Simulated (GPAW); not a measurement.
# TiAg: convergence and level of theory in optics

Settings are changed, step by step, from a base run on TiAg.

Main program and level: GPAW 26.7.0; DFT, PBE, plane-wave PAW (GPAW data sets), scalar-relativistic, RPA, optical limit.

## (1) The starting structure

Symmetry: P4/mmm, No. 123, tetragonal system. The conventional cell has a = 2.902 Å, b = 2.902 Å, c = 4.077 Å, α = 90.00°, β = 90.00°, γ = 90.00°. Nearest to Ag lie 8 Ti at 2.89 Å and 4 Ag at 2.90 Å. Nearest to Ti lie 8 Ag at 2.89 Å and 4 Ti at 2.90 Å. Farther neighbours are not listed.

## (2) Ground state

The self-consistent density comes first; it also tells whether there is a gap, which decides the occupations and the need for a Drude term.

This step: DFT, PBE, plane-wave PAW (GPAW data sets), scalar-relativistic, ground state (GPAW 26.7.0).

Input file gs.py:

```python
from ase import Atoms
from ase.dft.bandgap import bandgap
from gpaw import GPAW, PW, FermiDirac

atoms = Atoms(['Ag', 'Ti'],
              cell=[[2.902000000000, 0.000000000000, 0.000000000000],
                    [0.000000000000, 2.902000000000, 0.000000000000],
                    [0.000000000000, 0.000000000000, 4.077000000000]],
              scaled_positions=[[0.000000000000, 0.000000000000, 0.000000000000],
                                [0.500000000000, 0.500000000000, 0.500000000000]],
              pbc=[True, True, True])
atoms.calc = GPAW(mode=PW(500), xc='PBE', kpts={'size': (8, 8, 6), 'gamma': True},
                  occupations=FermiDirac(0.05), maxiter=150, txt='gs.txt')
print('energy (eV)', atoms.get_potential_energy())
print('Fermi level (eV)', atoms.calc.get_fermi_level())
print('valence electrons', atoms.calc.get_number_of_electrons())
print('gap (eV)', bandgap(atoms.calc, output=None)[0])
print('direct gap (eV)', bandgap(atoms.calc, direct=True, output=None)[0])
atoms.calc.write('gs.gpw')
```

Started as:

```console
OMP_NUM_THREADS=1 python gs.py
```

Numbers of over 12 decimals in the logs are rounded to 6 here.

The program printed:

```text
__  _  _
 | _ |_)|_||  |
 |__||  | ||/\| - 26.7.0

Versions:
  Python: 3.12.14
  ASE:    3.29.0
  Numpy:  2.5.5
  Scipy:  1.18.1
  Libxc:  7.0.0

Input parameters:
  mode=PW(ecut=500.0),
  kpts=MonkhorstPack(size=(8, 8, 6), gamma=True),
  maxiter=150,
  occupations=Occupations(name='fermi-dirac', width=0.05, fixmagmom=False),
  xc=XC(name='PBE')

Diagonalizing LCAO Hamiltonian
Converting LCAO to pw mode
   .------.
[...]
| band index |      eig [eV] | occ [0-2] |
|          0 |       -48.371 |     2.000 |
|        ... |               |           |
|          7 |         1.320 |     2.000 |
|          8 |         2.508 |     2.000 |
[...]
|         20 |        19.485 |     0.000 |
|         21 |        19.485 |     0.000 |

No gap
No difference between direct/indirect transitions

--- standard output ---
energy (eV) -9.343553
Fermi level (eV) 8.698890
valence electrons 29.0
gap (eV) 0.0
direct gap (eV) 0.0
[key lines of the parts left out:]
Converged in 10 steps
Free energy:      -9.355806
dipole moment: (-9.209411, -9.209411, -12.938239)  # |e|*Ang
```

Run time: 14 s. Hardware: 1 thread of Intel Xeon Platinum 8488C (Sapphire Rapids), shared host; peak memory 0.16 GiB.

Numbers from this step:

| Property | Result |
| --- | --- |
| energy | -9.344 eV |
| Fermi energy | 8.699 eV |
| electrons | 29 |

There are states at the Fermi level within the smearing, so the occupations stay smeared and the carriers get a Drude term.

## (3) Bands for the response

The response needs many more empty bands than the density does.

This step: DFT, PBE, plane-wave PAW (GPAW data sets), scalar-relativistic, bands at fixed density (GPAW 26.7.0).

Input file nscf.py:

```python
from ase.dft.bandgap import bandgap
from gpaw import GPAW, FermiDirac

calc = GPAW('gs.gpw').fixed_density(kpts={'size': (14, 14, 10), 'gamma': True}, nbands=40, convergence={'bands': 34},
                                    occupations=FermiDirac(0.05), txt='nscf.txt')
print('gap (eV)', bandgap(calc, output=None)[0])
print('direct gap (eV)', bandgap(calc, direct=True, output=None)[0])
print('top band over the Fermi level (eV)', min(calc.get_eigenvalues(kpt=k)[33] for k in range(len(calc.get_ibz_k_points()))) - calc.get_fermi_level())
calc.write('full.gpw', mode='all')
```

Started as:

```console
OMP_NUM_THREADS=1 python nscf.py
```

The program printed:

```text
Diagonalizing LCAO Hamiltonian
Converting LCAO to pw mode
convergence criteria:
- Maximum integral of absolute [eigenst]ate change: 4e-08 eV^2 / valence electron
maximum number of iterations: 150

SCF iterations
|iter     |      energy | eigst |  dens |
|iter:   1||             | +2.93 |       |
|iter:   2||             | +1.30 |       |
|iter:   3||             | +0.30 |       |
[...]
|iter:  17||             | -7.22 |       |
|iter:  18||             | -7.39 |       |
|iter:  19||             | -7.73c|       |
SCF steps: 19
  __  _  _
 | _ |_)|_||  |
 |__||  | ||/\| - 26.7.0

Versions:
  Python: 3.12.14
  ASE:    3.29.0
  Numpy:  2.5.5
  Scipy:  1.18.1
  Libxc:  7.0.0

Input parameters:
  mode=PW(ecut=500.0),
  convergence={'bands': 34},
  gpts=array([15, 15, 24]),
  kpts=MonkhorstPack(size=(14, 14, 10), gamma=True),
  maxiter=150,
  nbands=40,
  occupations=Occupations(name='fermi-dirac', width=0.05, fixmagmom=False),
  parallel={},
  xc=XC(name='PBE')

--- standard output ---
gap (eV) 0.0
direct gap (eV) 0.0
top band over the Fermi level (eV) 27.148952
```

It took 1.8 min on 1 thread; peak memory 0.31 GiB.

## (4) Dielectric function, RPA

Transitions between filled and empty bands, summed over the zone, give the optical response, so mesh, band count and broadening shape it.

The induced potential is part of this response.

This step: DFT, PBE, plane-wave PAW (GPAW data sets), scalar-relativistic, RPA, optical limit (GPAW 26.7.0).

Input file df.py:

```python
from gpaw.response.df import DielectricFunction

df = DielectricFunction('full.gpw', frequencies={'type': 'nonlinear', 'domega0': 0.03, 'omega2': 8},
                        ecut=50,
                        eta=0.2,
                        nbands=34,
                        rate=0.05,
                        txt='df.txt')
for direction in ['x', 'z']:
    df.get_dielectric_function(xc='RPA', direction=direction, filename=f'df_{direction}.csv')
```

Started as:

```console
OMP_NUM_THREADS=1 python df.py
```

The program printed:

```text
Using integrator: PointIntegrator
NonLinearFrequencyDescriptor(from 0.000 to 93.938 eV, 535 points)
Nonperiodic BCs:  [False False False]
Using integrator: PointIntegrator
NonLinearFrequencyDescriptor(from 0.000 to 93.938 eV, 535 points)
Nonperiodic BCs:  [False False False]
Using integrator: PointIntegrator

Calculating chi0 body with:
    Ground state adapter containing:
    Number of spins: 1
    Number of kpoints: 1960
    Number of irreducible kpoints: 216
    Number of completely occupied states: 13
    Number of partially occupied states: 16

[...]
Integral kind: spectral function wings

Calculating drude chi0 with:
    Number of frequency points:535
    Plasma frequency decay rate: 0.05 eV

    Ground state adapter containing:
    Number of spins: 1
    Number of kpoints: 1960
    Number of irreducible kpoints: 216
    Number of completely occupied states: 13
    Number of partially occupied states: 16

Symmetries of q_c:
    Direct symmetries (Uq -> q): 16
    Indirect symmetries (TUq -> q): 0
In total 16 allowed symmetries.

216 groups of equivalent kpoints. 88.979592% reduction.

Integral kind: intraband
Plasma frequency:
[[6.  +0.j 0.  +0.j 0.  +0.j]
 [0.  +0.j 6.  +0.j 0.  +0.j]
 [0.  +0.j 0.  +0.j 4.97+0.j]]
```

Run time: 18 s. Hardware: 1 thread; peak memory 0.28 GiB.

The Im ε has structure finer than the step of the table below, so its rows give means over 1 eV, whole bins alone (the curve runs from 0.305 to 19.9 eV). Peaks (eV: height): E ∥ z 2.0: 12.9, 4.6: 7.96.

Sum at mesh points, not converged in k. Table of Im ε by photon energy; means over each step:

| photon energy (eV) | E ∥ x | E ∥ z |
| --- | --- | --- |
| 1 | 30.2 | 18.8 |
| 2 | 14.4 | 11.5 |
| 3 | 8.91 | 6.94 |
| 4 | 7.61 | 6.54 |
| 5 | 7.51 | 6.88 |
| 6 | 5.80 | 6.76 |
| 7 | 4.20 | 6.03 |
| 8 | 2.75 | 3.30 |
| 9 | 1.59 | 1.98 |
| 10 | 1.23 | 1.68 |
| 11 | 1.03 | 1.16 |
| 12 | 1.01 | 1.09 |
| 13 | 0.862 | 0.863 |
| 14 | 0.898 | 0.935 |
| 15 | 0.807 | 0.940 |
| 16 | 0.788 | 1.02 |
| 17 | 0.759 | 0.868 |
| 18 | 0.746 | 0.720 |
| 19 | 0.739 | 0.706 |

## (5) Carrier damping, 0.4 eV

The carriers' scattering rate is a typed number in the Drude term.

df.py: that of step 4 with these lines changed.

```diff
@@ -6,5 +6,5 @@
                         nbands=34,
-                        rate=0.05,
+                        rate=0.4,
                         txt='df.txt')
-for direction in ['x', 'z']:
+for direction in ['x']:
     df.get_dielectric_function(xc='RPA', direction=direction, filename=f'df_{direction}.csv')
```

Started as:

```console
OMP_NUM_THREADS=1 python df.py
```

The program printed:

```text
Using integrator: PointIntegrator
NonLinearFrequencyDescriptor(from 0.000 to 93.938 eV, 535 points)
Nonperiodic BCs:  [False False False]
Using integrator: PointIntegrator
NonLinearFrequencyDescriptor(from 0.000 to 93.938 eV, 535 points)
Nonperiodic BCs:  [False False False]
Using integrator: PointIntegrator

Calculating chi0 body with:
    Ground state adapter containing:
    Number of spins: 1
    Number of kpoints: 1960
    Number of irreducible kpoints: 216
    Number of completely occupied states: 13
    Number of partially occupied states: 16

[...]
Integral kind: spectral function wings

Calculating drude chi0 with:
    Number of frequency points:535
    Plasma frequency decay rate: 0.4 eV

    Ground state adapter containing:
    Number of spins: 1
    Number of kpoints: 1960
    Number of irreducible kpoints: 216
    Number of completely occupied states: 13
    Number of partially occupied states: 16

Symmetries of q_c:
    Direct symmetries (Uq -> q): 16
    Indirect symmetries (TUq -> q): 0
In total 16 allowed symmetries.

216 groups of equivalent kpoints. 88.979592% reduction.

Integral kind: intraband
Plasma frequency:
[[6.  +0.j 0.  +0.j 0.  +0.j]
 [0.  +0.j 6.  +0.j 0.  +0.j]
 [0.  +0.j 0.  +0.j 4.97+0.j]]
```

Wall time 18 s (1 thread); peak memory 0.27 GiB.

The runs together. The Im ε by photon energy; read off at these points:

| photon energy (eV) | base run | carrier damping, 0.4 eV |
| --- | --- | --- |
| 0.50 | 65.4 | - |
| 1.00 | 26.4 | - |
| 1.50 | 16.8 | 23.1 |
| 2.00 | 14.9 | 17.8 |
| 2.50 | 10.5 | 12.1 |
| 3.00 | 8.61 | 9.50 |
| 3.50 | 7.46 | 8.03 |
| 4.00 | 7.31 | 7.69 |
| 4.50 | 8.55 | 8.82 |
| 4.56 | 8.60 | 8.86 |
| 5.00 | 7.60 | 7.80 |
| 5.50 | 6.23 | 6.38 |
| 6.00 | 6.10 | 6.21 |
| 6.50 | 4.92 | 5.01 |
| 7.00 | 4.18 | 4.25 |
| 7.50 | 3.62 | 3.68 |
| 8.00 | 2.82 | 2.87 |
| 8.50 | 1.85 | 1.89 |
| 9.00 | 1.54 | 1.57 |
| 9.50 | 1.43 | 1.46 |
| 10.00 | 1.20 | 1.23 |
| 10.50 | 1.08 | 1.10 |
| 11.00 | 0.964 | 0.983 |
| 11.50 | 1.13 | 1.14 |
| 12.00 | 1.06 | 1.08 |
| 12.50 | 0.865 | 0.877 |
| 13.00 | 0.830 | 0.841 |
| 13.50 | 0.901 | 0.912 |
| 14.00 | 0.920 | 0.930 |
| 14.50 | 0.863 | 0.871 |
| 15.00 | 0.794 | 0.801 |
| 15.50 | 0.816 | 0.823 |
| 16.00 | 0.790 | 0.796 |
| 16.50 | 0.755 | 0.761 |
| 17.00 | 0.774 | 0.780 |
| 17.50 | 0.767 | 0.772 |
| 18.00 | 0.733 | 0.738 |
| 18.50 | 0.752 | 0.756 |
| 19.00 | 0.710 | 0.714 |
| 19.50 | 0.778 | 0.782 |

The Im ε (base run) has a distinct peak at 4.56 eV. 

## (6) One more variant

In this try the input is made faulty on purpose, to show what that does.

Input file df.py:

```python
from gpaw.response.df import DielectricFunction

df = DielectricFunction('full.gpw', frequencies={'type': 'nonlinear', 'domega0': 0.03, 'omega2': 8},
                        ecut=1,
                        eta=0.2,
                        nbands=34,
                        rate=0.05,
                        txt='df.txt')
for direction in ['x']:
    df.get_dielectric_function(xc='RPA', direction=direction, filename=f'df_{direction}.csv')
```

Started as:

```console
OMP_NUM_THREADS=1 python df.py
```

The program printed:

```text
Using integrator: PointIntegrator
NonLinearFrequencyDescriptor(from 0.000 to 93.938 eV, 535 points)
Nonperiodic BCs:  [False False False]
Using integrator: PointIntegrator
NonLinearFrequencyDescriptor(from 0.000 to 93.938 eV, 535 points)
Nonperiodic BCs:  [False False False]
Using integrator: PointIntegrator

Calculating chi0 body with:
    Ground state adapter containing:
    Number of spins: 1
    Number of kpoints: 1960
    Number of irreducible kpoints: 216
    Number of completely occupied states: 13
    Number of partially occupied states: 16

    Linear response parametrization:
    q_c: [0.0, 0.0, 0.0]
    Number of frequency points: 535
    Planewave cutoff: 1.0
    Number of bands: 34
    Number of planewaves: 1
    Broadening (eta): 0.2

Integrating chi0 body.

Symmetries of q_c:
    Direct symmetries (Uq -> q): 16
    Indirect symmetries (TUq -> q): 0
In total 16 allowed symmetries.

216 groups of equivalent kpoints. 88.979592% reduction.

Integral kind: spectral function

Calculating chi0 optical extensions with:
    Ground state adapter containing:
    Number of spins: 1
    Number of kpoints: 1960
    Number of irreducible kpoints: 216
    Number of completely occupied states: 13
    Number of partially occupied states: 16

    Linear response parametrization:
    Number of frequency points: 535
    Planewave cutoff: 1.0
    Number of bands: 34
    Number of planewaves: 1
    Broadening (eta): 0.2
Integrating chi0 head and wings.

Symmetries of q_c:
    Direct symmetries (Uq -> q): 16
    Indirect symmetries (TUq -> q): 0
In total 16 allowed symmetries.

216 groups of equivalent kpoints. 88.979592% reduction.

Integral kind: spectral function wings

Calculating drude chi0 with:
    Number of frequency points:535
    Plasma frequency decay rate: 0.05 eV

    Ground state adapter containing:
    Number of spins: 1
    Number of kpoints: 1960
    Number of irreducible kpoints: 216
    Number of completely occupied states: 13
    Number of partially occupied states: 16

Symmetries of q_c:
    Direct symmetries (Uq -> q): 16
    Indirect symmetries (TUq -> q): 0
In total 16 allowed symmetries.

216 groups of equivalent kpoints. 88.979592% reduction.

Integral kind: intraband
Plasma frequency:
[[6.  +0.j 0.  +0.j 0.  +0.j]
 [0.  +0.j 6.  +0.j 0.  +0.j]
 [0.  +0.j 0.  +0.j 4.97+0.j]]
```

Wall time 17 s (1 thread); peak memory 0.26 GiB.

The run finished. A setting was moved off its sound value on purpose, so it serves as a test and not as the result.

The fault put into the input: a local-field cutoff so low that hardly any G vector is left.

The base run's input doesn't have this fault.

The runs together. Im ε against photon energy; read off at these points:

| photon energy (eV) | sound run | this run |
| --- | --- | --- |
| 0.50 | 65.4 | 65.5 |
| 1.00 | 26.4 | 26.7 |
| 1.50 | 16.8 | 17.5 |
| 2.00 | 14.9 | 15.7 |
| 2.50 | 10.5 | 11.0 |
| 3.00 | 8.61 | 8.92 |
| 3.50 | 7.46 | 7.66 |
| 4.00 | 7.31 | 7.61 |
| 4.50 | 8.55 | 9.07 |
| 4.56 | 8.60 | 9.15 |
| 5.00 | 7.60 | 7.87 |
| 5.50 | 6.23 | 6.10 |
| 6.00 | 6.10 | 5.96 |
| 6.50 | 4.92 | 4.88 |
| 7.00 | 4.18 | 3.98 |
| 7.50 | 3.62 | 3.49 |
| 8.00 | 2.82 | 2.73 |
| 8.50 | 1.85 | 1.77 |
| 9.00 | 1.54 | 1.48 |
| 9.50 | 1.43 | 1.37 |
| 10.00 | 1.20 | 1.16 |
| 10.50 | 1.08 | 1.05 |
| 11.00 | 0.964 | 0.943 |
| 11.50 | 1.13 | 1.10 |
| 12.00 | 1.06 | 1.05 |
| 12.50 | 0.865 | 0.856 |
| 13.00 | 0.830 | 0.832 |
| 13.50 | 0.901 | 0.923 |
| 14.00 | 0.920 | 0.918 |
| 14.50 | 0.863 | 0.882 |
| 15.00 | 0.794 | 0.828 |
| 15.50 | 0.816 | 0.853 |
| 16.00 | 0.790 | 0.810 |
| 16.50 | 0.755 | 0.782 |
| 17.00 | 0.774 | 0.814 |
| 17.50 | 0.767 | 0.812 |
| 18.00 | 0.733 | 0.765 |
| 18.50 | 0.752 | 0.797 |
| 19.00 | 0.710 | 0.771 |
| 19.50 | 0.778 | 0.846 |

## (7) ALDA kernel

ALDA on top of RPA lets exchange and correlation respond too.

This step: DFT, PBE, plane-wave PAW (GPAW data sets), scalar-relativistic, linear-response TDDFT with the ALDA kernel, optical limit (GPAW 26.7.0).

Input file df.py:

```python
from gpaw.response.df import DielectricFunction

df = DielectricFunction('full.gpw', frequencies={'type': 'nonlinear', 'domega0': 0.03, 'omega2': 8},
                        ecut=50,
                        eta=0.2,
                        nbands=34,
                        rate=0.05,
                        txt='df.txt')
for direction in ['x']:
    df.get_dielectric_function(xc='ALDA', direction=direction, filename=f'df_{direction}.csv')
```

Started as:

```console
OMP_NUM_THREADS=1 python df.py
```

The program printed:

```text
Using integrator: PointIntegrator
NonLinearFrequencyDescriptor(from 0.000 to 93.938 eV, 535 points)
Nonperiodic BCs:  [False False False]
Using integrator: PointIntegrator
NonLinearFrequencyDescriptor(from 0.000 to 93.938 eV, 535 points)
Nonperiodic BCs:  [False False False]
Using integrator: PointIntegrator

Calculating chi0 body with:
    Ground state adapter containing:
    Number of spins: 1
    Number of kpoints: 1960
    Number of irreducible kpoints: 216
    Number of completely occupied states: 13
    Number of partially occupied states: 16

[...]
Integral kind: spectral function wings

Calculating drude chi0 with:
    Number of frequency points:535
    Plasma frequency decay rate: 0.05 eV

    Ground state adapter containing:
    Number of spins: 1
    Number of kpoints: 1960
    Number of irreducible kpoints: 216
    Number of completely occupied states: 13
    Number of partially occupied states: 16

Symmetries of q_c:
    Direct symmetries (Uq -> q): 16
    Indirect symmetries (TUq -> q): 0
In total 16 allowed symmetries.

216 groups of equivalent kpoints. 88.979592% reduction.

Integral kind: intraband
Plasma frequency:
[[6.  +0.j 0.  +0.j 0.  +0.j]
 [0.  +0.j 6.  +0.j 0.  +0.j]
 [0.  +0.j 0.  +0.j 4.97+0.j]]
```

Wall time 19 s (1 thread); peak memory 0.48 GiB.

(Part 1 of 2 ends here.)

[Machine, clock and banner lines and Python warnings are left out of the logs.]

[Logs are printed without paths, hosts, clocks, repeated set-up lines and the standing remarks that a program may print on its own settings, such as how far it seeks lower states.]

[Hosts, paths, dates, database ids (printed as entryN), source tags and the programs' standing remarks are cut or masked in the printed files.]
